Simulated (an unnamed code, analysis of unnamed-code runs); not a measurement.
# Vibrations at Mo_i in Na2MoO4 (Fd-3m)

Which modes are local to Mo_i in Na2MoO4 (Fd-3m), and how do they shift with mass?

Calculated with the unnamed code; plane-wave PAW DFT, PBEsol; finite-displacement force constants among the atoms nearest to a defect, the others at rest; PAW set soft_1.

## Step 1: The structure

The cell holds 57 atoms: 16 Na, 9 Mo and 32 O. Its edges and angles: a = 9.086 Å, b = 9.086 Å, c = 9.086 Å, α = 90.0°, β = 90.0°, γ = 90.0°. It derives from Na2MoO4 (space group Fd-3m). Nearest the centre at fractional (0.397, 0.625, 0.353): Mo57 at 0.53 Å, O36 at 1.62 Å, O49 at 1.75 Å, O54 at 2.09 Å, O26 at 2.09 Å, O42 at 2.18 Å, Mo20 at 2.27 Å, O30 at 2.56 Å. The cell carries charge +2.

The cell's shortest repeat is 9.1 Å.

## Step 2: Vibrational modes, charge +2, moment 2

Forces under small displacements give the force constants. A mode that lives on the defect needs only the atoms around it, at up to six displacements each.

The 7 atoms nearest to the defect's starting centre are displaced in turn, the others stay at rest.

Input file phon.qp2_M2/input.yaml:

```yaml
crystal:
  lattice:
    - [9.08595436, 0.0, 0.0]
    - [0.0, 9.08595436, 0.0]
    - [0.0, 0.0, 9.08595436]
  atoms:
    - { symbol: Na, position: [0.1220159981, 0.14197701115, 0.10467486952] }
    - { symbol: Na, position: [0.11945512386, 0.61361264966, 0.63715052108] }
    - { symbol: Na, position: [0.62849931226, 0.119479871, 0.63209036431] }
    - { symbol: Na, position: [0.65238567118, 0.61743735537, 0.09993146778] }
    - { symbol: Na, position: [0.1197706015, 0.37637135727, 0.37190912504] }
    - { symbol: Na, position: [0.12447452744, 0.87197806302, 0.87408753323] }
    - { symbol: Na, position: [0.63383219002, 0.3670356587, 0.88087042155] }
    - { symbol: Na, position: [0.63249502376, 0.88607380709, 0.37538641515] }
    - { symbol: Na, position: [0.38434101494, 0.35208742571, 0.10044358979] }
    - { symbol: Na, position: [0.38289037168, 0.88144366057, 0.6379582515] }
    - { symbol: Na, position: [0.88068942014, 0.37349061552, 0.63102665273] }
    - { symbol: Na, position: [0.85804710582, 0.87836398828, 0.11309642401] }
    - { symbol: Na, position: [0.39177219706, 0.14624336018, 0.37544524289] }
    - { symbol: Na, position: [0.3734446163, 0.62717670544, 0.8803980753] }
    - { symbol: Na, position: [0.87571785339, 0.12293893012, 0.8771266162] }
    - { symbol: Na, position: [0.85921272532, 0.61699526059, 0.37564537736] }
    - { symbol: Mo, position: [7.834523e-05, -0.01655801826, 0.50755709168] }
    - { symbol: Mo, position: [0.00970220027, 0.50196485485, 0.00776893834] }
    - { symbol: Mo, position: [0.49662204816, -0.00729474023, 0.00743431555] }
    - { symbol: Mo, position: [0.50006558846, 0.50212495535, 0.54495773303] }
    - { symbol: Mo, position: [0.252240566, 0.24763166515, 0.73903578801] }
    - { symbol: Mo, position: [0.17871464322, 0.85062102469, 0.29552571708] }
    - { symbol: Mo, position: [0.75399500104, 0.25111001207, 0.25382130113] }
    - { symbol: Mo, position: [0.75063867164, 0.74632033694, 0.74294575568] }
    - { symbol: O, position: [0.36808224773, 0.36255746152, 0.8462399038] }
    - { symbol: O, position: [0.3803795965, 0.85471957763, 0.3600132618] }
    - { symbol: O, position: [0.86732570403, 0.36406111355, 0.36592548685] }
    - { symbol: O, position: [0.86101701903, 0.85793444966, 0.85842236271] }
    - { symbol: O, position: [0.38141896305, 0.10200645793, 0.12323598591] }
    - { symbol: O, position: [0.37864352558, 0.62413151987, 0.63403042188] }
    - { symbol: O, position: [0.89680050616, 0.11370005854, 0.60738674614] }
    - { symbol: O, position: [0.89875643968, 0.61563490205, 0.12190353339] }
    - { symbol: O, position: [0.14267386221, 0.06017337365, 0.38117461492] }
    - { symbol: O, position: [0.1179982997, 0.6138023434, 0.89176015378] }
    - { symbol: O, position: [0.61017488328, 0.10700515635, 0.89743616024] }
    - { symbol: O, position: [0.57216254114, 0.62810882479, 0.39025955507] }
    - { symbol: O, position: [0.12769539643, 0.39149711316, 0.11871492284] }
    - { symbol: O, position: [0.10507020466, 0.87012932951, 0.62322619202] }
    - { symbol: O, position: [0.62418451322, 0.37453116402, 0.62195799807] }
    - { symbol: O, position: [0.60806892158, 0.87544846463, 0.11686143433] }
    - { symbol: O, position: [0.14024906069, 0.13602566909, 0.85282132205] }
    - { symbol: O, position: [0.15851970417, 0.64797381464, 0.35687854203] }
    - { symbol: O, position: [0.64171074831, 0.14010006977, 0.36815141727] }
    - { symbol: O, position: [0.63524903094, 0.62874232165, 0.84798467771] }
    - { symbol: O, position: [0.13848953537, 0.35794602466, 0.62496393513] }
    - { symbol: O, position: [0.11119581722, 0.88203049587, 0.1208231088] }
    - { symbol: O, position: [0.64009150237, 0.362331894, 0.14105731886] }
    - { symbol: O, position: [0.64077296744, 0.86314823399, 0.63209248506] }
    - { symbol: O, position: [0.37270829845, 0.43732896447, 0.38729543441] }
    - { symbol: O, position: [0.3844295435, 0.88407813775, 0.89200249319] }
    - { symbol: O, position: [0.8963888279, 0.38781111249, 0.89732979619] }
    - { symbol: O, position: [0.88732282343, 0.87476564304, 0.39055634202] }
    - { symbol: O, position: [0.36471783279, 0.13477976301, 0.62596052244] }
    - { symbol: O, position: [0.39962188873, 0.60806784156, 0.12268691976] }
    - { symbol: O, position: [0.8670981302, 0.13652511978, 0.14344339855] }
    - { symbol: O, position: [0.86284053399, 0.63432230273, 0.62867823391] }
    - { symbol: Mo, position: [0.36815877317, 0.6436444207, 0.30518249964] }
  host:
    repeats: [1, 1, 1]
    atoms:
      - { symbol: Na, position: [0.125, 0.125, 0.125] }
      - { symbol: Na, position: [0.125, 0.625, 0.625] }
      # ... 54 more atoms of the perfect host
total_charge: 2
basis:
  ecutwfc: 420
  xc_grid: 2
hamiltonian:
  xc: pbesol
  pseudopotentials: { kind: paw, paw: { folder: soft_1 }, xc_functional: pbe }
kpoints:
  mp_grid: { grid: [1, 1, 1] }
magnetization:
  spin_polarized: true
  initial_magnetization: 2
  spin_locking: { lock_magnetization: hard }
scf:
  occupations: { method: fermi_dirac, width: 0.01 }
  max_iter: 80
output: {}
checkpoint:
  read: "../qp2_M2.relax_smeared.run"
  write: "../phon.qp2_M2.run"
  compress: false
  write_wavefunctions: false
  write_every: 100000
phonons:
  supercell: [1, 1, 1]
  displaced_sites: [19, 25, 35, 41, 48, 53, 56]
```

Started as:

```console
> dft run input.yaml --threads 4 --pin off --max-ram 11304MiB --backend cpu --events-out ev --progress --plain --runs-dir out
```

Numbers of over 12 decimals in the logs are rounded to 6 here.

What it wrote:

```text
[... repeated set-up lines and file paths are left out, and long positions are rounded to six places ...]
Engine: dft, aarch64-unknown-linux-gnu
Pseudopotentials: kind: paw
Pseudopotential: Na, paw, valence charge 9, recommended cutoff 420 eV (normal), soft_1/Na.paw
Pseudopotential: Mo, paw, valence charge 14, recommended cutoff 420 eV (normal), soft_1/Mo.paw
Pseudopotential: O, paw, valence charge 6, recommended cutoff 420 eV (normal), soft_1/O.paw
Functional definition: PBEsol
  exchange = pbesol_x
  correlation = pbesol_c
Crystal: 57 atoms, lattice volume = 750.087 Å³
Basis set: ecut = 420 eV, 14771 PW (Γ), exchange–correlation on 128×128×128 points (8 copies of the dense FFT grid, shifted against one another)
Bands: 288, of which v1, the nominal top of the filled ones, is band 230 counted from 1 (229 counted from 0)
Symmetry: 1 space group operations
k-points: 1
Non-local potential: Na, projectors of the file, l = 0: 3, l = 1: 2, l = 2: 1
Non-local potential: Mo, projectors of the file, l = 0: 3, l = 1: 2, l = 2: 2, l = 3: 1
Non-local potential: O, projectors of the file, l = 0: 2, l = 1: 2, l = 2: 1
PAW form: soft (Blöchl's): semilocal exchange-correlation on the pseudo side does not see the compensation charge
PAW frozen core: Na, regenerated for the run's functional, and the local potential with it (the file was generated under x = pbe(κ = 0.804, μ = 0.219515), c = pbe(β = 0.066725))
PAW frozen core: Mo, regenerated for the run's functional, and the local potential with it (the file was generated under x = pbe(κ = 0.804, μ = 0.219515), c = pbe(β = 0.066725))
PAW frozen core: O, regenerated for the run's functional, and the local potential with it (the file was generated under x = pbe(κ = 0.804, μ = 0.219515), c = pbe(β = 0.066725))
PAW one-centre angular grid: Na, 110 points (default); XC on 64 Gauss nodes
PAW one-centre angular grid: Mo, 590 points (default); XC on 64 Gauss nodes
PAW one-centre angular grid: O, 110 points (default); XC on 64 Gauss nodes
Initial density: read from a saved state, or passed on in memory by an earlier SCF of this step, an earlier step, the calling program or the single point that the run made first
Stability of the state it starts from, as read at its close in the collinear treatment: not read negative (Ritz values of 1 − χ₀K, real part plus size of imaginary part, from 1.1 to 1.2, by its mixing steps under no symmetry); [...]
Starting moments: Σ|m| = 2 μB on 57 of 57 sites; this step starts from the density that it was given
Initial wavefunctions: those read from a saved state, or passed on in memory by an earlier step or the calling program
Functional: x = pbesol(κ = 0.804, μ = 0.123457), c = pbesol(β = 0.046)
iter 1 solved again at ethr=3.44e-12 eV; its pass at ethr=3.10e-3 eV (dr2=1.58e-8 eV) is discarded
SCF iter   1: F=—  HF=-85684.652546 eV  |F-HF|=—  |Δ(HF+E_count)|=         —  Δρ=6.01e-7 (↑6.01e-7 ↓5.84e-7)  dr2=1.54e-8  dr2_m=2.16e-11  M=2.000 μB ∫|m|=2.174 μB  β_m=0.30  ethr=3.44e-12  ⟨swp⟩=1.0  Hψ=1550  notcnv=0
preconditioner: auto → Resta (q_TF=auto, 2.515 Å⁻¹)  ε∞=3.7  [insulator: Δε(μ)=1.106 eV  Ē_g=15.557 eV  σ=0.010 eV  W_gap=1.00  n_scr=202 (ndim 8)  ℏωp=25.6 eV  f_vac=0.064  D(μ)=0.00/eV (n_scr^D=0)  ε∞_Penn≈3.7]
spin=Collinear: Resta preconditioning applied to the charge; magnetization (m = ρ↑ − ρ↓) channel mixes plain (no charge-response kernel on spin).
SCF iter   2: F=—  HF=-85684.652546 eV  |F-HF|=—  |Δ(HF+E_count)|=   2.23e-9  Δρ=1.72e-7 (↑1.72e-7 ↓1.62e-7)  dr2=1.05e-9  dr2_m=3.01e-12  M=2.000 μB ∫|m|=2.174 μB  β_m=0.32  ethr=3.35e-12  ⟨swp⟩=2.0  Hψ=767  notcnv=0
SCF iter   3: F=—  HF=-85684.652546 eV  |F-HF|=—  |Δ(HF+E_count)|=    0.00e0  Δρ=1.07e-7 (↑1.07e-7 ↓1.04e-7)  dr2=4.20e-10  dr2_m=8.65e-13  M=2.000 μB ∫|m|=2.174 μB  β_m=0.51  ethr=1.00e-12  ⟨swp⟩=1.0  Hψ=576  notcnv=0
[...]
SCF 41 converged in 5 iterations: F = -85684.652515 eV  dr2 = 5.22e-12
[...]
SCF 42 converged in 11 iterations: F = -85684.652518 eV  dr2 = 3.29e-12
[...]
SCF 43 converged in 5 iterations: F = -85684.652494 eV  dr2 = 5.40e-12
SCF converged after 5 iterations
Stability checked in part: among states of this total moment the steps that led to this state did not find it unstable. No probe was made; neither looks for a lower state of another moment (fixed_total_moment; see scf.lower_state_search)
Magnetization: 2.0000 μB (231.0000 up, 229.0000 down)
Absolute magnetization: 2.1855 μB (∫|ρ↑−ρ↓|, with the PAW one-centre terms)
Spin contamination: 0.0059 ħ² per cell (⟨S²⟩ above its minimum at these occupations)
Per-site moments (μB) at R_I (Å): [(-2.3926169804072713e-5, 0.936912), (5.156951940124235e-5, 0.954282), (8.428719354437223e-5, 0.956812), [... 54 left out ...]
Free energy (F): -85684.652546 eV
Harris-Foulkes:  -85684.652546 eV  (|F-HF|=0.00e0)
Internal energy: -85684.652546 eV  (E = F + TS)
E sigma→0 (E₀):  -85684.652546 eV
Fermi energy:    7.538287 (↑ 7.767378, ↓ 6.980638) eV
--- Per-component energies (eV) ---
  E_band       = -5617.758282
  E_kinetic    = 10959.337575
  E_local      = -45373.366267  (includes V_loc(G=0)·N_el)
  E_nonlocal   = 7470.643303
  E_hartree    = 15643.618080
  E_xc         = -4398.697704
  E_vxc        = -5596.898482  (∫ρ·V_xc dr)
  E_paw        = -37923.686866  (= ΣΔE_a)
  E_vpaw       = -4364.736161  (= ΣTr[D̂ρ^β])
  E_aug_tail   = 0.025619  (compensation charges beyond the density's cutoff)
  E_ewald      = -32066.414299
  E_core_change = 3.888014  (= ΣΔE_core)
  E_smearing   = -0.000000  (= −TS)
  E_closure    = -0.000000  (closes the sum)
  E_deformation_potential = 28.985086  (in the stress; not in F)
  Σ components = -85684.652546   (vs F -85684.652546, Δ=0.00e0)
--- Forces (eV/Å), atoms counted from 1 ---
  atom   1  Na    -0.00018544     0.00041465    -0.00014536
  atom   2  Na     0.00031219     0.00015294     0.00145626
  [... 5 atoms left out ...]
  atom   8  Na     0.00107118     0.00021542    -0.00035412
  [... 11 atoms left out ...]
  atom  20  Mo    -0.00001081    -0.00225531    -0.00082068
  [... 1 atom left out ...]
  atom  22  Mo    -0.00495743     0.00276707    -0.00153155
  [... 3 atoms left out ...]
  atom  26  O      0.00269289     0.00269299     0.00014752
  [... 3 atoms left out ...]
  atom  30  O     -0.00424427     0.00336217    -0.00054598
  [... 5 atoms left out ...]
  atom  36  O      0.00288077    -0.00174344     0.00478057
  [... 5 atoms left out ...]
  atom  42  O      0.00289665    -0.00190324    -0.00065468
  [... 6 atoms left out ...]
  atom  49  O     -0.00035312     0.00030632     0.00133568
  [... 4 atoms left out ...]
  atom  54  O      0.00076938     0.00024639    -0.00236136
  [... 2 atoms left out ...]
  atom  57  Mo    -0.00541015    -0.00204393     0.00382745
  max |Σ_I F_I| component: 1.45e-4 eV/Å
--- Band table (eV) ---
  k-point 0 ↑: bands = ["-56.0009", "-55.5600", "-55.4953", "-55.4107", [... 280 left out ...] "14.4823", "14.5734", "14.6622", "14.6777"]
  k-point 0 ↓: bands = ["-55.9594", "-55.5045", "-55.4104", "-55.3937", [... 280 left out ...] "14.5086", "14.6213", "14.6920", "14.7190"]
--- Phonons: 42 displaced members + reference (amplitude 0.0025 Å, Σ member SCF iterations 358) ---
  symmetry images taken by strict's conditions (phonons.symmetry_images: auto; settled by no image being taken that strict refuses)
  force constants formed among 7 of 57 sites (Mo 19, O 25, O 35, O 41, O 48, O 53, Mo 56); the other 50 at rest. The modes move the named sites alone.
  the frequencies, the zero-point energy and the sums are of the block with the acoustic sum rule laid on its rows. Row sums over every site: 6.2e-4 eV/Å² at the most
  transpose residual: 2.3e-4 eV/Å²
  largest component of a force at the reference: 5.4e-3 eV/Å on a named site, 7.5e-3 eV/Å on a site at rest
  frequencies among the named sites at Γ of the cell (cm⁻¹): 98.75 138.22 149.77 196.21 212.90 253.57 262.74 281.29 288.66 308.54 388.35 429.43 442.98 464.11 472.95 520.61 600.79 662.24 683.17 696.26 936.08
  unstable modes among the named sites: 0
  frequencies as built, with no sum rule (cm⁻¹): 98.74 138.23 149.77 196.22 212.90 253.57 262.74 281.29 288.66 308.54 388.35 429.43 442.98 464.11 472.94 520.62 600.79 662.24 683.17 696.26 936.08
  zero-point energy: 0.526165 eV/cell   skipped modes (ω ≤ 0): 0
  not written: the harmonic force-constant file, the file of eigenvectors (these modes' are written with the force constants), the density of states and the dispersion, which are of every site
```

Wall time 7.4 min (4 threads of Arm Neoverse V1, shared host); peak memory 1.6 GiB.

Frequencies (cm⁻¹): 99, 138, 150, 196, 213, 254, 263, 281, 289, 309, 388, 429, 443, 464, 473, 521, 601, 662, 683, 696, 936.

The highest modes, neighbours within 0.3 cm⁻¹ together, with the atoms that hold the largest share of the mass-weighted motion:

| mode (cm⁻¹) | modes | mostly on | share |
| --- | --- | --- | --- |
| 936 | 1 | O54 | 0.86 |
| 696 | 1 | O26 | 0.75 |
| 683 | 1 | O42 | 0.77 |
| 662 | 1 | 2 O atoms | 0.83 |
| 601 | 1 | 4 O atoms | 0.89 |
| 521 | 1 | 3 O atoms | 0.84 |
| 473 | 1 | O26 | 0.67 |
| 464 | 1 | O42 | 0.71 |
| 443 | 1 | 3 O atoms | 0.93 |
| 429 | 1 | Mo20 | 0.87 |
| 388 | 1 | 4 O atoms | 0.62 |
| 309 | 1 | 3 O atoms | 0.94 |

Displacements in the mode at 936 cm⁻¹, the longest set to 1:

| atom | x | y | z |
| --- | --- | --- | --- |
| O54 | -0.15 | 0.17 | 0.97 |
| Mo57 | 0.03 | -0.03 | -0.15 |
| O42 | 0.03 | -0.02 | 0.02 |
| O26 | 0.02 | -0.03 | 0.02 |
| O36 | -0.02 | -0.01 | 0.02 |
| O49 | 0.01 | 0.02 | 0.02 |

The same force constants with one atom's mass changed (harmonic; one of equivalent atoms and modes; a selection: the three modes with most weight on each atom were tried, and rows pass where the shift fits the atom's share).

| atom | mass (u) | new mass (u) | mode (cm⁻¹) | with the new mass (cm⁻¹) | old over new |
| --- | --- | --- | --- | --- | --- |
| O54 | 15.999 | 17.999 | 936 | 890 | 1.052 |
| O36 | 15.999 | 17.999 | 662 | 649 | 1.021 |
| O36 | 15.999 | 17.999 | 521 | 510 | 1.021 |
| O36 | 15.999 | 17.999 | 443 | 430 | 1.029 |
| O49 | 15.999 | 17.999 | 443 | 430 | 1.031 |
| O54 | 15.999 | 17.999 | 308 | 300 | 1.027 |
| O54 | 15.999 | 17.999 | 281 | 274 | 1.025 |
| O49 | 15.999 | 17.999 | 263 | 259 | 1.015 |

## Step 3: Results

```yaml
atoms_displaced: 7
highest_modes: 936, 696, 683, 662 cm⁻¹
highest_mode_lies_on: O54, share 0.86
```

What this shows: The highest mode among the displaced atoms lies at 936 cm⁻¹, with a share of 0.86 on O54. More than 3 % above the host's highest zone-centre mode (900 cm⁻¹, from a linear-response run of the host's unit cell, which may be at another functional or a lower cutoff, so it is good to some per cent) lie 936 cm⁻¹ (O54). A mode above the host's spectrum can't spread into the crystal, and holding atoms can only lower the highest mode, so that one is local unless the host has higher modes off the zone centre. In the relaxed cell the nearest neighbours of O54 are Mo57 at 1.71 Å, Na14 at 2.22 Å and Na4 at 2.31 Å. Limits: harmonic modes at zero temperature, the far atoms held, one cell of 57 atoms sampled at the zone centre, and PBEsol's own bond lengths, which move frequencies by a few per cent.

[Logs are printed without paths, hosts, clocks, repeated set-up lines and the standing remarks that a program may print on its own settings, such as how far it seeks lower states.]

[Hosts, paths, dates, database ids (printed as entryN), source tags and the programs' standing remarks are cut or masked in the printed files.]

[For some hosts the program warned that the k-mesh of the response run may be too coarse for force constants and the static dielectric constant; such warnings are not shown here.]
